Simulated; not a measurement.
## WSO (model structure): convergence and level of theory in optics

How far do the settings move the optical read-outs of WSO (model structure)? The structure is a model built here, which may or may not match a known phase.

Main program and level: unnamed code; DFT, PBE, plane-wave PAW, default files, scalar-relativistic, independent-particle optical response without local fields.

Most raw output is cut from this account.

## 1. Set-up

The cell holds 3 atoms: 1 W, 1 S and 1 O. Its edges and angles: a = 2.860 Å, b = 2.860 Å, c = 29.470 Å, α = 90.0°, β = 90.0°, γ = 60.0°. The S of the upper face replaced by O in a single layer of WS2. Vacuum lies along c. The height across the vacuum is the one that the program set for its solve, not the one typed.

As a file:

```cif
data_structure
_symmetry_space_group_name_H-M 'P 1'
_symmetry_Int_Tables_number 1
_cell_length_a 2.8600
_cell_length_b 2.8600
_cell_length_c 29.4700
_cell_angle_alpha 90.000
_cell_angle_beta 90.000
_cell_angle_gamma 60.000
_cell_volume 208.76
loop_
_atom_site_label
_atom_site_type_symbol
_atom_site_fract_x
_atom_site_fract_y
_atom_site_fract_z
_atom_site_occupancy
W1 W 0.33333 0.33333 0.32400 1
S2 S 0.00000 0.00000 0.27647 1
O3 O 0.00000 0.00000 0.37267 1
```

## 2. Relaxation

Spectra hang on bond lengths, so the cell is first brought to its minimum.

This step: DFT, PBE, plane-wave PAW, default files, scalar-relativistic, relaxation.

input.yaml reads:

```yaml
crystal:
  lattice:
    - [2.86002742, 0.0, 0.0]
    - [1.43001371, 2.47685641, 0.0]
    - [0.0, 0.0, 19.130357]
  atoms:
    - { symbol: W, position: [0.33333333, 0.33333333, 0.49911008] }
    - { symbol: S, position: [0.0, 0.0, 0.4259033] }
    - { symbol: O, position: [0.0, 0.0, 0.5740967] }
  periodic: [true, true, false]
kpoints:
  mp_grid: { grid: [9, 9, 1] }
scf:
  occupations: { method: fermi_dirac, width: 0.05 }
hamiltonian:
  xc: pbe
  pseudopotentials: { kind: paw }
output:
  forces: true
  stress: true
relax:
  f_tol: 0.02
  max_steps: 50
  cell: {}
```

Run with:

```
$ dft run input.yaml --threads 4 --pin off --max-ram 8192MiB --backend cpu --events-out ev --progress --plain --runs-dir out
```

Elapsed: 12 s, on 4 threads of Arm Neoverse V1, shared host; peak memory 0.49 GiB.

With the open boundary the program solves in a cell lengthened to 29.5 Å along the normal; volumes below are of that cell.

Step by step:

```csv
step,energy less that of the first step (eV),largest force component (eV/Å),volume (Å³)
1,0.0000,12.3849,208.76
2,-1.8044,1.5555,229.69
3,-1.8596,0.0270,229.82
4,-1.8596,0.0010,229.99
5*,-1.8744,0.0032,229.99
6,-1.8744,0.0125,230.41
7,-1.8744,0.0068,230.53
8*,-1.8746,0.0068,230.53
```

Relaxation steps marked * repeat the geometry before them on a plane-wave basis chosen anew for their cell, so energy and pressure can jump there.

Forces are held to the 6 operations that the run works with; a distortion that breaks them can't arise in this run.

```csv
cell as run,before,after,change
a (Å),2.860,3.005,+5.1 %
b (Å),2.860,3.005,+5.1 %
```

The atoms that moved most (Å, along periodic axes as changes of fractional coordinates times the final cell, across vacuum about the mean position):

```csv
atom,dx,dy,dz,length
W1,0.000,0.000,0.168,0.168
O3,0.000,0.000,-0.101,0.101
S2,0.000,0.000,-0.067,0.067
```

The relaxed structure:

```xyz
3
Lattice="3.0054 0.0000 0.0000 1.5027 2.6028 0.0000 0.0000 0.0000 29.4700" Properties=species:S:1:pos:R:3
W     1.5027    0.8676    9.7160
S     0.0000    0.0000    8.0809
O     0.0000    0.0000   10.8817
```

The relaxation ends with a largest force component of 0.0068 eV/Å.

## 3. Spectrum

The spectrum is a sum over vertical transitions between filled and empty bands at the fixed density, so many empty bands are needed.

This step: DFT, PBE, plane-wave PAW, default files, scalar-relativistic, independent-particle optical response without local fields.

input.yaml reads:

```yaml
crystal:
  lattice:
    - [3.0054198889, 0.0, 0.0]
    - [1.5027099444, 2.6027699728, 0.0]
    - [0.0, 0.0, 29.4699852941]
  atoms:
    - { symbol: W, position: [0.3333333333, 0.3333333333, 0.3296899222] }
    - { symbol: S, position: [0.0, 0.0, 0.2742074772] }
    - { symbol: O, position: [0.0, 0.0, 0.3692456384] }
  periodic: [true, true, false]
kpoints:
  mp_grid: { grid: [9, 9, 1] }
scf:
  occupations: { method: fixed }
hamiltonian:
  xc: pbe
  pseudopotentials: { kind: paw }
output:
  optics:
    e_range: [0, 15]
    de: 0.05
    sigma: 0.2
    nscf_kmesh: { grid: [21, 21, 1] }
    bands: { spectra_wanted_up_to: 15 }
```

Elapsed: 49 s, on 4 threads; peak memory 1.2 GiB.

This step gave:

```
static polarisability along x                         : 5.460 Å
onset (0.5 % absorbance, or the direct gap if higher) : 2.326 eV
strongest absorbance peak                             : 4.967 eV
peak absorbance                                       : 24.33 %
least direct gap on the mesh                          : 2.326 eV
bands summed                                          : 56
spectra valid up to                                   : 21.02 eV
program's estimate of the k-sum error in Im epsilon   : 0.69 %
electrons in the f-sum                                : 19.06
```

Absorbance of the free sheet, E ∥ x or y against photon energy; read off at these points:

```csv
photon energy (eV),"absorbance of the free sheet, E ∥ x or y (%)"
1.50,0
2.00,0.108
2.50,9.61
3.00,13.1
3.30,14.6
3.50,12.1
4.00,9.63
4.20,14.0
4.50,12.3
5.00,24.2
5.50,14.1
6.00,15.8
6.50,11.6
7.00,10.2
7.50,13.8
8.00,12.0
8.50,16.2
9.00,13.0
9.50,9.31
10.00,9.65
10.50,9.18
11.00,8.01
11.50,9.80
11.75,11.2
12.00,9.75
12.50,9.42
13.00,5.08
13.50,6.36
14.00,6.89
14.50,5.74
15.00,6.02
```

## 4. Sum at the mesh points, 21×21×1

Without k·p interpolation the sum runs over the mesh points alone, as most programs do it; it is cheaper and noisier.

Changes to input.yaml since step 3:

```diff
@@ -23,2 +23,3 @@
     nscf_kmesh: { grid: [21, 21, 1] }
+    kdotp_interpolation: "off"
     bands: { spectra_wanted_up_to: 15 }
```

Run time: 35 s. Hardware: 4 threads; peak memory 0.85 GiB; 2.3 min of CPU time.

Numbers from this step:

```
spectra valid up to : 21.05 eV
```

The sum runs over mesh points 0.11 Å⁻¹ apart with no interpolation, so peaks are partly noise of the mesh and static values carry its error.

The runs together. Table of absorbance of the free sheet by photon energy; read off at these points:

```csv
photon energy (eV),base run (%),"sum at the mesh points, 21×21×1 (%)"
1.50,0,0
2.00,0.108,0.106
2.50,9.61,9.62
3.00,13.1,13.1
3.30,14.6,14.7
3.50,12.1,12.1
4.00,9.63,9.63
4.20,14.0,14.0
4.50,12.3,12.3
5.00,24.2,24.1
5.50,14.1,14.1
6.00,15.8,15.6
6.50,11.6,11.8
7.00,10.2,10.3
7.50,13.8,13.7
8.00,12.0,11.9
8.50,16.2,15.9
9.00,13.0,12.9
9.50,9.31,9.13
10.00,9.65,9.32
10.50,9.18,9.17
11.00,8.01,8.10
11.50,9.80,10.0
11.75,11.2,11.1
12.00,9.75,9.84
12.50,9.42,10.0
13.00,5.08,4.92
13.50,6.36,6.28
14.00,6.89,6.86
14.50,5.74,5.79
15.00,6.02,6.20
```

The static polarisability stays at 5.46 Å and the least direct gap stays at 2.33 eV, in 72 % of the base run's time.

## 5. Norm-conserving files

Against step 3, at the same geometry, the potentials and the cutoff change.

Another family of potentials for the same physics.

This step: DFT, PBE, plane waves, norm-conserving files, scalar-relativistic, independent-particle optical response without local fields.

Changes to input.yaml since step 4:

```diff
@@ -16,3 +16,3 @@
   xc: pbe
-  pseudopotentials: { kind: paw }
+  pseudopotentials: { kind: nc }
 output:
@@ -23,3 +23,2 @@
     nscf_kmesh: { grid: [21, 21, 1] }
-    kdotp_interpolation: "off"
     bands: { spectra_wanted_up_to: 15 }
```

The cutoff isn't typed and follows the default for these files.

It took 4.1 min on 4 threads; peak memory 3.2 GiB.

Numbers from this step:

| Property | Result |
| --- | --- |
| static polarisability along x | 5.473 Å |
| onset (0.5 % absorbance, or the direct gap if higher) | 2.322 eV |
| strongest absorbance peak | 4.964 eV |
| peak absorbance | 24.28 % |
| least direct gap on the mesh | 2.322 eV |
| spectra valid up to | 21.09 eV |
| program's estimate of the k-sum error in Im epsilon | 0.71 % |
| electrons in the f-sum | 19.27 |

The runs together. The absorbance of the free sheet by photon energy; read off at these points:

```csv
photon energy (eV),base run (%),norm-conserving files (%)
1.50,0,0
2.00,0.108,0.119
2.50,9.61,9.64
3.00,13.1,13.1
3.30,14.6,14.6
3.50,12.1,12.1
4.00,9.63,9.68
4.20,14.0,14.0
4.50,12.3,12.3
5.00,24.2,24.1
5.50,14.1,14.1
6.00,15.8,15.8
6.50,11.6,11.6
7.00,10.2,10.3
7.50,13.8,13.9
8.00,12.0,12.1
8.50,16.2,16.1
9.00,13.0,12.9
9.50,9.31,9.33
10.00,9.65,9.70
10.50,9.18,9.13
11.00,8.01,8.09
11.50,9.80,9.86
11.75,11.2,11.3
12.00,9.75,9.88
12.50,9.42,9.50
13.00,5.08,5.17
13.50,6.36,6.41
14.00,6.89,6.96
14.50,5.74,5.79
15.00,6.02,6.07
```

The static polarisability goes from 5.46 to 5.47 Å, the least direct gap hardly moves (2.326 to 2.322 eV), the onset hardly moves (2.326 to 2.322 eV) and the strongest peak hardly moves (4.967 to 4.964 eV), at 5.1 times the base run's time.

## 6. Runs side by side

Times are for 4 threads of Arm Neoverse V1, shared host. Results by setting:

```csv
no.,run,static polarisability along x (Å),least direct gap on the mesh (eV),time,memory (GiB)
1,spectrum,5.460,2.326,49 s,1.2
2,"sum at the mesh points, 21×21×1 (k not converged)",5.460,2.326,35 s,0.85
3,norm-conserving files,5.473,2.322,4.1 min,3.2
```

## 7. Summary of results

| Item | Value |
| --- | --- |
| static polarisability along x | 5.46 Å |
| onset (0.5 % absorbance, or the direct gap if higher) | 2.33 eV |
| strongest absorbance peak | 4.97 eV |
| peak absorbance | 24.3 % |

**Reading.** The static polarisability changes by under 1 % in “norm-conserving files” and “sum at the mesh points, 21×21×1”. Lines 0.2 eV wide carry a tail of absorption under the direct gap, past the threshold already at 2.09 eV. Excitons and phonon-assisted transitions are missing, and so are local fields; PBE gaps are as a rule too small, which pulls the onset down and the polarisability up. In the base run ε includes the program's bounded estimate of what the bands above those summed add. Spin-orbit coupling is left out although heavy atoms are present. In the base run the cell is 29.5 Å high, and the in-plane polarisability is (ε − 1) times that height over 4π; a run in another cell uses its own height.

[Logs are printed without paths, hosts, clocks, repeated set-up lines and the standing remarks that a program may print on its own settings, such as how far it seeks lower states.]

[Hosts, paths, dates, database ids (printed as entryN), source tags and the programs' standing remarks are cut or masked in the printed files.]
